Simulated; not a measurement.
# NH4Br (P-43m): how G0W0 depends on its starting point

One-shot GW is not self-consistent; how far does the start matter for NH4Br (P-43m)?

Calculated with an electronic-structure code; G0W0 on several functionals, plane waves, PAW.

In doubt: masses and optical values from hybrid runs of this build are listed as unsure (step 4), which bears on the screening that GW takes from such a start.

### 1. Starting point

It takes space group P-43m (No. 215, cubic). The conventional cell has a = 4.000 Å, b = 4.000 Å, c = 4.000 Å, α = 90.00°, β = 90.00°, γ = 90.00°. Nearest to H lie 1 N at 1.03 Å. Br has 4 H at 2.44 Å nearest. Nearest to N lie 4 H at 1.03 Å. Farther neighbours and most contacts between anions are not listed.

Coordinates:

```
H Br N
1.0
     4.00000    0.00000    0.00000
     0.00000    4.00000    0.00000
     0.00000    0.00000    4.00000
H Br N
4 1 1
Direct
  0.14800 0.14800 0.14800
  0.14800 0.85200 0.85200
  0.85200 0.85200 0.14800
  0.85200 0.14800 0.85200
  0.50000 0.50000 0.50000
  0.00000 0.00000 0.00000
```

The cell and positions come from the Crystallography Open Database and are kept as given unless a step says otherwise. The default PAW set here is soft_2. Its files were made with PBE.

### 2. G0W0 on LDA

Now the one-shot GW correction: screening in the RPA, then the self-energy of the levels asked for.

This step: G0W0 on LDA, plane waves, PAW.

The input, input.yaml:

```yaml
crystal:
  lattice:
    - [4.0, 0.0, 0.0]
    - [0.0, 4.0, 0.0]
    - [0.0, 0.0, 4.0]
  atoms:
    - { symbol: H, position: [0.148, 0.148, 0.148] }
    - { symbol: H, position: [0.148, 0.852, 0.852] }
    - { symbol: H, position: [0.852, 0.852, 0.148] }
    - { symbol: H, position: [0.852, 0.148, 0.852] }
    - { symbol: Br, position: [0.5, 0.5, 0.5] }
    - { symbol: "N", position: [0.0, 0.0, 0.0] }
kpoints:
  mp_grid: { grid: [4, 4, 4] }
hamiltonian:
  xc: lda
scf:
  occupations: { method: fixed }
gw:
  n_empty_bands: 411
  ecut_chi: 200.0
  qp_bands: [v2, c2]
  qp_kpoints: band_edges
  screening: { model: contour_deformation }
```

Run with:

```sh
dft run input.yaml --threads 3 --pin off --max-ram 64512MiB --backend cuda --events-out ev --progress --plain --runs-dir out --devices 1 --max-vram 24GiB  # rebuilt from the run's record
```

Numbers of over 12 decimals in the logs are rounded to 6 here.

Log:

```text
GPUs: using 1 of 1 available (devices: 1).
Engine: dft, x86_64-unknown-linux-gnu
Pseudopotentials: kind: paw
Pseudopotential: H, paw, valence charge 1, recommended cutoff 420 eV (normal), H.paw
Pseudopotential: Br, paw, valence charge 7, recommended cutoff 420 eV (normal), Br.paw
Pseudopotential: N, paw, valence charge 5, recommended cutoff 420 eV (normal), N.paw
Functional definition: SPW92
  exchange = slater_x
  correlation = pw_c
device memory: the entry about to start is reckoned to put 0.5 GiB on a device that reports 63.1 GiB free (of which the cap on the GPU budget leaves the run 24.0 GiB)
GPU FFT provider: cuFFT
GPU libraries: cuBLAS 13.8.2, cuFFT 12.4.0, cuSOLVER 12.3.4
Crystal: 6 atoms, lattice volume = 64.000 Å³
Basis set: ecut = 420 eV, 1237 PW (Γ)
Bands: 14, of which v1, the nominal top of the filled ones, is band 8 counted from 1 (7 counted from 0)
Symmetry: 24 space group operations
Space group: P-43m (ITA 215), of the structure as read, at distance tolerance 4.0e-5 Å
k-points: 10 of 64 (time reversal used)
Non-local potential: H, projectors of the file, l = 0: 2, l = 1: 1
Non-local potential: Br, projectors of the file, l = 0: 2, l = 1: 2, l = 2: 2
Non-local potential: N, projectors of the file, l = 0: 2, l = 1: 2, l = 2: 1
PAW form: soft (Blöchl's): semilocal exchange-correlation on the pseudo side does not see the compensation charge
PAW frozen core: Br, regenerated for the run's functional, and the local potential with it (the file was generated under x = pbe(κ = 0.804, μ = 0.219515), c = pbe(β = 0.066725))
PAW frozen core: N, regenerated for the run's functional, and the local potential with it (the file was generated under x = pbe(κ = 0.804, μ = 0.219515), c = pbe(β = 0.066725))
PAW one-centre angular grid: H, 110 points (default); XC on 64 Gauss nodes
PAW one-centre angular grid: Br, 110 points (default); XC on 64 Gauss nodes
PAW one-centre angular grid: N, 110 points (default); XC on 64 Gauss nodes
Initial density: superposition of atomic densities (neutral atoms: chi_scale 0, normalization atom), corrected by the library's trained network
Initial wavefunctions: pseudopotential atomic-orbital guess
GPU buffer pool allocated for 19683 grid points (all kernels)
GPU transforms: local potential and band sums: pruned to the plane-wave sphere, on 27×27×27
Functional: x = slater, c = lda
SCF iter   1: F=—  HF=-3133.579629 eV  |F-HF|=—  |Δ(HF+E_count)|=         —  Δρ=7.68e-3  dr2=1.81e-2  ethr=1.77e-3  ⟨swp⟩=5.8  Hψ=711  notcnv=0  defer=35
preconditioner: auto → none  [insulator: Δε(μ)=3.912 eV  Ē_g=15.267 eV  n_scr=6 (ndim 8)  ℏωp=18.6 eV  f_vac=0.000  ε∞_Penn≈2.5]
SCF iter   2: F=—  HF=-3133.575160 eV  |F-HF|=—  |Δ(HF+E_count)|=   4.47e-3  Δρ=3.11e-3  dr2=3.51e-3  ethr=1.13e-4  ⟨swp⟩=2.6  Hψ=267  notcnv=0  defer=36
SCF iter   3: F=—  HF=-3133.574436 eV  |F-HF|=—  |Δ(HF+E_count)|=   7.24e-4  Δρ=1.50e-3  dr2=1.25e-3  ethr=2.20e-5  ⟨swp⟩=2.1  Hψ=210  notcnv=0  defer=36
SCF iter   4: F=—  HF=-3133.574053 eV  |F-HF|=—  |Δ(HF+E_count)|=   3.84e-4  Δρ=1.20e-4  dr2=3.72e-6  ethr=7.79e-6  ⟨swp⟩=2.0  Hψ=210  notcnv=0  defer=36
SCF iter   5: F=—  HF=-3133.574054 eV  |F-HF|=—  |Δ(HF+E_count)|=   1.77e-6  Δρ=3.60e-5  dr2=6.74e-7  ethr=2.33e-8  ⟨swp⟩=2.4  Hψ=220  notcnv=0  defer=24
SCF iter   6: F=-3133.574054 eV  HF=-3133.574054 eV  |F-HF|=3.98e-8  |Δ(HF+E_count)|=   2.07e-7  Δρ=1.09e-5  dr2=5.20e-8  ethr=6.25e-10  ⟨swp⟩=7.2  Hψ=783  notcnv=0
SCF 1 converged in 6 iterations: F = -3133.574054 eV  dr2 = 5.20e-8
  greatest PAW one-centre occupation: 0.911 electrons in one spin orbital (limit 2), on the Br atom at site 4 (counted from 0), in its partial waves of l = 0
device memory: the entry about to start is reckoned to put 0.5 GiB on a device that reports 62.5 GiB free (of which the cap on the GPU budget leaves the run 24.0 GiB)
NSCF: frozen V_eff on 10 k-points, pencils in batches of 32, up to order 56
the band table was solved once the SCF had ended and its energy, with any forces and stress, was formed, with the checks that follow a solve (974 applications of the Hamiltonian). They found nothing against the state; the energy, forces and stress were not computed again (output.eigenvalues in the input reference)
device memory: the entry about to start is reckoned to put 4.9 GiB on a device that reports 62.5 GiB free (of which the cap on the GPU budget leaves the run 24.0 GiB)
NSCF: frozen V_eff on 10 k-points
G₀W₀ screening: q 1/10
[... further progress lines ...]
SCF converged after 6 iterations
Free energy (F): -3133.574054 eV
Harris-Foulkes:  -3133.574054 eV  (|F-HF|=3.98e-8)
Internal energy: -3133.574054 eV  (E = F + TS)
E sigma→0 (E₀):  -3133.574054 eV
Fermi energy:    0.901750 eV
--- Per-component energies (eV) ---
  E_band       = -97.424743
  E_kinetic    = 320.348671
  E_local      = -643.266973  (includes V_loc(G=0)·N_el)
  E_nonlocal   = 126.136304
  E_hartree    = 180.334836
  E_xc         = -354.571559
  E_vxc        = -225.097748  (∫ρ·V_xc dr)
  E_paw        = -2282.071014  (= ΣΔE_a)
  E_vpaw       = -36.213114  (= ΣTr[D̂ρ^β])
  E_aug_tail   = -0.004675  (compensation charges beyond the density's cutoff)
  E_ewald      = -480.766200
  E_core_change = 0.286555  (= ΣΔE_core)
  E_smearing   = -0.000000  (= −TS)
  E_closure    = -0.000000  (closes the sum)
  Σ components = -3133.574054   (vs F -3133.574054, Δ=0.00e0)
--- Band table (eV; the first three rows and the last of 10) ---
  k-point 0: bands = [... 4 lower, -6.6071, 0.8137, 0.8137, 0.8137, 4.8314, 7.5276, 7.5276, 10.6444, ... 2 higher]
  k-point 1: bands = [... 4 lower, -6.5651, -0.2543, 0.7487, 0.7487, 6.1099, 8.1004, 8.7500, 10.4151, ... 2 higher]
  k-point 2: bands = [... 4 lower, -6.5211, -1.0276, 0.6799, 0.6799, 7.6534, 8.8889, 9.6636, 9.9909, ... 2 higher]
  k-point 9: bands = [... 4 lower, -6.8431, -0.5937, -0.5937, -0.5937, 8.5130, 8.5130, 8.5130, 10.9444, ... 2 higher]
--- G₀W₀: contour deformation, 6 samples at zero and on the imaginary axis and 2 off it, 64 q-points, 411 empty bands' worth ---
  eigenvalues of the whole cell's RPA ε∞ on this k-mesh (on a slab, of 1 + 4πα/V) = 3.0451, 3.0451, 3.0451; static W/v taken at q = 0 is 0.328391
  bands read: the sum over 419 bands ends inside a degenerate multiplet in 3 slots, whose members it reads at an even weight; the widest, k=0: bands 418 to 420 (counted from 1) at 2/3 each
  gw.qp_kpoints: band_edges: 7 of 10 stored k-points solved, in 1 pass; an edge of the gap read off the rows below is read off those points alone
    valence top: of the k-points left out ik 7 came nearest to being solved in a further pass, in band 8 (counted from 1, as in the quasiparticle table): it holds the edge there only if its correction is more favourable than any solved in that band by at least 0.597 eV; those differ by 0.071 eV
    conduction bottom: of the k-points left out ik 8 came nearest to being solved in a further pass, in band 9 (counted from 1, as in the quasiparticle table): it holds the edge there only if its correction is more favourable than any solved in that band by at least 2.309 eV; those differ by 0.228 eV
    ik  band        ε_KS         Σx   Σc(E_QP)       V_xc       Z   E_QP_lin       E_QP  E_QP is
     0     7      0.8137   -19.6521     1.9669   -16.1655  0.7939    -0.7349    -0.7061  root
     0     8      0.8137   -19.6521     1.9669   -16.1655  0.7939    -0.7349    -0.7061  root
     0     9      4.8314    -6.4003    -3.6356   -11.0687  0.8377     5.8732     5.8641  root
     0    10      7.5276    -3.1903    -3.6308    -7.7088  0.8443     8.4227     8.4154  root
     1     7      0.7487   -19.4702     1.9761   -15.9709  0.7935    -0.8040    -0.7745  root
     1     8      0.7487   -19.4702     1.9761   -15.9709  0.7935    -0.8040    -0.7745  root
     1     9      6.1099    -6.9414    -3.7771   -11.7954  0.8306     7.1977     7.1868  root
     1    10      8.1004    -3.1334    -3.7119    -7.7431  0.8418     9.0061     8.9981  root
     2     7      0.6799   -19.2734     1.9844   -15.7632  0.7930    -0.8759    -0.8459  root
     2     8      0.6799   -19.2734     1.9844   -15.7632  0.7930    -0.8759    -0.8459  root
     2     9      7.6534    -6.0734    -4.0030   -11.2937  0.8269     8.8867     8.8707  root
     2    10      8.8889    -7.8218    -4.4223   -13.3813  0.8043    10.0452    10.0261  root
     3     7      0.2311   -19.0825     2.0985   -15.4337  0.7909    -1.3520    -1.3191  root
     3     8      0.7718   -19.4654     1.9718   -15.9690  0.7935    -0.7823    -0.7528  root
     3     9      6.6866    -6.6064    -3.8670   -11.5763  0.8293     7.8015     7.7895  root
     3    10      8.3305    -4.4487    -3.9088    -9.3787  0.8319     9.3629     9.3516  root
     4     7      0.1978   -19.0010     2.1101   -15.3372  0.7903    -1.3893    -1.3559  root
     4     8      0.7917   -19.4493     1.9670   -15.9563  0.7935    -0.7638    -0.7343  root
     4     9      7.3974    -5.6515    -3.9073   -10.5995  0.8287     8.4493     8.4381  root
     4    10      7.5719    -5.4289    -3.9463   -10.5654  0.8317     8.7767     8.7621  root
     5     7     -0.1753   -18.9949     2.2393   -15.1706  0.7875    -1.7968    -1.7603  root
     5     8      0.9017   -19.6353     1.9533   -16.1520  0.7939    -0.6575    -0.6283  root
     5     9      6.3191    -4.9009    -3.7041    -9.5947  0.8373     7.3178     7.3088  root
     5    10      7.2350    -5.0415    -3.8570   -10.0581  0.8362     8.4077     8.3946  root
     9     7     -0.5937   -18.0006     2.3080   -14.1023  0.7836    -2.2248    -2.1840  root
     9     8     -0.5937   -18.0006     2.3080   -14.1023  0.7836    -2.2248    -2.1840  root
     9     9      8.5130    -5.5417    -4.0697   -10.8213  0.8233     9.7395     9.7228  root
     9    10      8.5130    -5.5417    -4.0697   -10.8213  0.8233     9.7395     9.7228  root
```

Wall time 8.6 s (1 × NVIDIA H100 80GB HBM3 (shared by 3 runs) with 3 threads of AMD EPYC 7R13 (Zen 3), shared host); peak memory 1.4 GiB.

This step gave:

| Quantity | Value |
| --- | --- |
| bands summed | 419 |
| RPA ε∞ on this mesh (eigenvalues) | 3.045, 3.045, 3.045 |
| plane waves in the screening matrix | 437 |
| q-points in the mesh | 64 |
| G0W0 gap on the mesh | 6.492 eV |
| k of the valence top | 0, -0.5, -0.5 |
| k of the conduction bottom | 0, 0, 0 |
| starting gap on the mesh | 3.930 eV |
| Z at the valence top | 0.7939 |
| Z at the conduction bottom | 0.8377 |
| least direct G0W0 gap on the computed points | 6.570 eV |

The gap on the mesh goes from 3.93 eV to 6.49 eV, a correction of +2.56 eV. Between the two edge states, bare exchange in place of the xc potential would open the gap by 8.15 eV, and correlation takes back 5.59 eV.

### 3. G0W0 on PBE

One-shot GW remembers its start. Another functional's orbitals and levels show by how much.

This step: G0W0 on PBE, plane waves, PAW.

input.yaml: that of step 2 with these lines changed.

```diff
@@ -15,3 +15,3 @@
 hamiltonian:
-  xc: lda
+  xc: pbe
 scf:
```

Log:

```text
GPUs: using 1 of 1 available (devices: 1).
[...]
GPU FFT provider: cuFFT
GPU libraries: cuBLAS 13.8.2, cuFFT 12.4.0, cuSOLVER 12.3.4
Crystal: 6 atoms, lattice volume = 64.000 Å³
Basis set: ecut = 420 eV, 1237 PW (Γ)
Bands: 14, of which v1, the nominal top of the filled ones, is band 8 counted from 1 (7 counted from 0)
[... 1 set-up line as in the run before ...]
[...]
k-points: 10 of 64 (time reversal used)
[...]
GPU buffer pool allocated for 19683 grid points (all kernels)
[...]
SCF iter   1: F=—  HF=-3233.831638 eV  |F-HF|=—  |Δ(HF+E_count)|=         —  Δρ=6.39e-4  dr2=1.39e-4  ethr=1.77e-3  ⟨swp⟩=5.8  Hψ=722  notcnv=0  defer=33
[...]
SCF iter   6: F=-3233.829217 eV  HF=-3233.829217 eV  |F-HF|=5.95e-9  |Δ(HF+E_count)|=   9.59e-9  Δρ=3.31e-6  dr2=8.95e-9  ethr=2.07e-10  ⟨swp⟩=7.0  Hψ=767  notcnv=0
SCF 1 converged in 6 iterations: F = -3233.829217 eV  dr2 = 8.95e-9
[...]
NSCF: frozen V_eff on 10 k-points, pencils in batches of 32, up to order 56
[...]
NSCF: frozen V_eff on 10 k-points
G₀W₀ screening: q 1/10
[... further progress lines ...]
SCF converged after 6 iterations
Free energy (F): -3233.829217 eV
[...]
Internal energy: -3233.829217 eV  (E = F + TS)
E sigma→0 (E₀):  -3233.829217 eV
Fermi energy:    1.175574 eV
[...]
--- Band table (eV; the first three rows and the last of 10) ---
  k-point 0: bands = [... 4 lower, -6.5343, 1.0904, 1.0904, 1.0904, 5.3963, 8.1410, 8.1410, 10.9336, ... 2 higher]
  k-point 1: bands = [... 4 lower, -6.4962, 0.0676, 1.0309, 1.0309, 6.6532, 8.7089, 9.3366, 10.7392, ... 2 higher]
  k-point 2: bands = [... 4 lower, -6.4563, -0.6876, 0.9680, 0.9680, 8.2439, 9.3505, 10.1664, 10.6899, ... 2 higher]
  k-point 9: bands = [... 4 lower, -6.7497, -0.2638, -0.2638, -0.2638, 9.0492, 9.0492, 9.0492, 11.3794, ... 2 higher]
[...]
0     7      1.0904   -19.6594     1.9865   -15.9152  0.7986    -0.7048    -0.6673  root
     0     8      1.0904   -19.6594     1.9865   -15.9152  0.7986    -0.7048    -0.6673  root
     0     9      5.3963    -6.3278    -3.5543   -10.5658  0.8416     6.0836     6.0800  root
     0    10      8.1410    -3.2194    -3.4966    -7.1821  0.8484     8.6089     8.6070  root
     1     7      1.0309   -19.4920     1.9958   -15.7321  0.7982    -0.7715    -0.7332  root
     1     8      1.0309   -19.4920     1.9958   -15.7321  0.7982    -0.7715    -0.7332  root
     1     9      6.6532    -6.8496    -3.6916   -11.2906  0.8348     7.4073     7.4025  root
     1    10      8.7089    -3.1825    -3.5713    -7.2370  0.8460     9.1941     9.1920  root
[...]
9     7     -0.2638   -18.0944     2.3277   -13.8984  0.7892    -2.1862    -2.1321  root
     9     8     -0.2638   -18.0944     2.3277   -13.8984  0.7892    -2.1862    -2.1321  root
     9     9      9.0492    -5.5747    -3.9508   -10.4173  0.8275     9.9492     9.9410  root
     9    10      9.0492    -5.5747    -3.9508   -10.4173  0.8275     9.9492     9.9410  root
```

It took 16 s on 1 × NVIDIA H100 80GB HBM3 (shared by 3 runs) with 3 threads; peak memory 1.4 GiB; 16 s of CPU time.

This step gave:

- bands summed: 419
- RPA ε∞ on this mesh (eigenvalues): 2.906, 2.906, 2.906
- plane waves in the screening matrix: 437
- q-points in the mesh: 64
- G0W0 gap on the mesh: 6.667 eV
- k of the valence top: 0, -0.5, -0.5
- k of the conduction bottom: 0, 0, 0
- starting gap on the mesh: 4.221 eV
- Z at the valence top: 0.7985
- Z at the conduction bottom: 0.8416
- least direct G0W0 gap on the computed points: 6.747 eV

Against the run with 4×4×4 mesh, 411 empty bands, screening to 200 eV on LDA, the gap moves by +0.17 eV, while the start moved by +0.29 eV.

### 4. G0W0 on HSE06

This step: G0W0 on HSE06, plane waves, PAW.

input.yaml: that of step 3 with these lines changed.

```diff
@@ -15,3 +15,3 @@
 hamiltonian:
-  xc: pbe
+  xc: hse06
 scf:
```

Log:

```text
GPUs: using 1 of 1 available (devices: 1).
[...]
davidson cushion auto → on  (no smearing: the cushion is to keep the highest requested band from converging to the state above it; pin scf.eigensolver.cushion to override)
[...]
GPU FFT provider: cuFFT
GPU libraries: cuBLAS 13.8.2, cuFFT 12.4.0, cuSOLVER 12.3.4
Crystal: 6 atoms, lattice volume = 64.000 Å³
Basis set: ecut = 420 eV, 1237 PW (Γ)
[...]
1     9      7.0981    -6.5004    -3.4776   -10.5292  0.8575     7.6512     7.6493  root
     1    10      9.0442    -3.1056    -3.3480    -6.8322  0.8666     9.4238     9.4228  root
[...]
9     7     -1.1845   -18.1889     1.9407   -14.9268  0.8182    -2.5236    -2.5058  root
     9     8     -1.1845   -18.1889     1.9407   -14.9268  0.8182    -2.5236    -2.5058  root
     9     9      9.5406    -5.2013    -3.6228    -9.4333  0.8525    10.1525    10.1498  root
     9    10      9.5406    -5.2013    -3.6228    -9.4333  0.8525    10.1525    10.1498  root
[key lines of the parts left out:]
Free energy (F): -3235.855646 eV
Fermi energy:    0.355104 eV
```

Elapsed: 18 s, on 1 × NVIDIA H100 80GB HBM3 (shared by 3 runs) with 3 threads; peak memory 1.6 GiB; 21 s of CPU time.

This step gave:

- bands summed: 419
- RPA ε∞ on this mesh (eigenvalues): 2.567, 2.567, 2.567
- plane waves in the screening matrix: 437
- G0W0 gap on the mesh: 7.222 eV
- k of the valence top: 0, -0.5, -0.5
- k of the conduction bottom: 0, 0, 0
- starting gap on the mesh: 5.452 eV
- least direct G0W0 gap on the computed points: 7.310 eV

Against the run with 4×4×4 mesh, 411 empty bands, screening to 200 eV on PBE, the gap moves by +0.55 eV, while the start moved by +1.23 eV.

### 5. The starts together

All on the 4×4×4 mesh with 411 empty bands and screening to 200 eV. Times are wall times on 1 × NVIDIA H100 80GB HBM3 (shared by 3 runs) with 3 threads of AMD EPYC 7R13 (Zen 3), shared host, good to a factor of about two.

| start | starting gap (eV) | shift (eV) | G0W0 gap (eV) | RPA ε∞ (harmonic mean) | Z (valence, conduction) | time |
| --- | --- | --- | --- | --- | --- | --- |
| LDA | 3.93 | +2.56 | 6.49 | 3.05 | 0.79, 0.84 | 8.6 s |
| PBE | 4.22 | +2.45 | 6.67 | 2.91 | 0.80, 0.84 | 16 s |
| HSE06 | 5.45 | +1.77 | 7.22 | 2.57 | 0.83, 0.86 | 18 s |

How the two edges are built up, in eV (the quasiparticle level is the starting level plus Σx plus Σc less Vxc):

| run | edge | start | Σx | Σc | Vxc | Z | QP |
| --- | --- | --- | --- | --- | --- | --- | --- |
| LDA | valence top | 0.90 | -19.64 | 1.95 | -16.15 | 0.79 | -0.63 |
| LDA | conduction bottom | 4.83 | -6.40 | -3.64 | -11.07 | 0.84 | 5.86 |
| PBE | valence top | 1.18 | -19.65 | 1.97 | -15.91 | 0.80 | -0.59 |
| PBE | conduction bottom | 5.40 | -6.33 | -3.55 | -10.57 | 0.84 | 6.08 |
| HSE06 | valence top | 0.36 | -19.66 | 1.65 | -16.75 | 0.83 | -0.90 |
| HSE06 | conduction bottom | 5.81 | -6.10 | -3.37 | -9.98 | 0.86 | 6.32 |

For a hybrid start, Vxc holds its share of exact exchange.

### 6. Results

| Quantity | Value |
| --- | --- |
| G0W0@LDA | 6.49 eV (start 3.93 eV) |
| G0W0@PBE | 6.67 eV (start 4.22 eV) |
| G0W0@HSE06 | 7.22 eV (start 5.45 eV) |
| known limits | not at the basis limit; no spin-orbit coupling; coarse k mesh |

In words: The starting gaps span 1.52 eV and the G0W0 gaps 0.73 eV. Between LDA and HSE06, 0.73 eV of the 1.52 eV survives, 48 %. HSE06 screens less than LDA (ε∞ 2.57 against 3.05). Of the 0.73 eV by which its G0W0 gap is higher, the correlation part gives +0.57 eV, and exchange with the one-particle terms, which follow the orbitals, +0.16 eV. The smallest correction, +1.77 eV, is on HSE06, the start nearest to reproducing itself. Bands and cutoff are finite, so the gap is not at the basis limit. The miss can reach some tenths of an eV and take either sign; the mesh is an error of its own. The 4×4×4 mesh is coarse for this cell (its supercell is 16 Å along the shortest edge). The RPA ε∞ on it, from the LDA start, is 3.05; such meshes misread the long-range screening, most where the gap is narrow. The many-body steps are scalar-relativistic: spin-orbit coupling is not in them.

[Paths, hosts, dates, memory and timing lines, banners, echoed tables and standing remarks are left out of the program output.]

[Logs are printed without paths, hosts, clocks, repeated set-up lines and the standing remarks that a program may print on its own settings, such as how far it seeks lower states.]

[Runs of the session that timed out or met a known fault of the program may be left out.]

[Cells called generated may have been cut or substituted from an entry of the Crystallography Open Database or the Materials Project.]

[Hosts, paths, dates, database ids (printed as entryN), source tags and the programs' standing remarks are cut or masked in the printed files.]
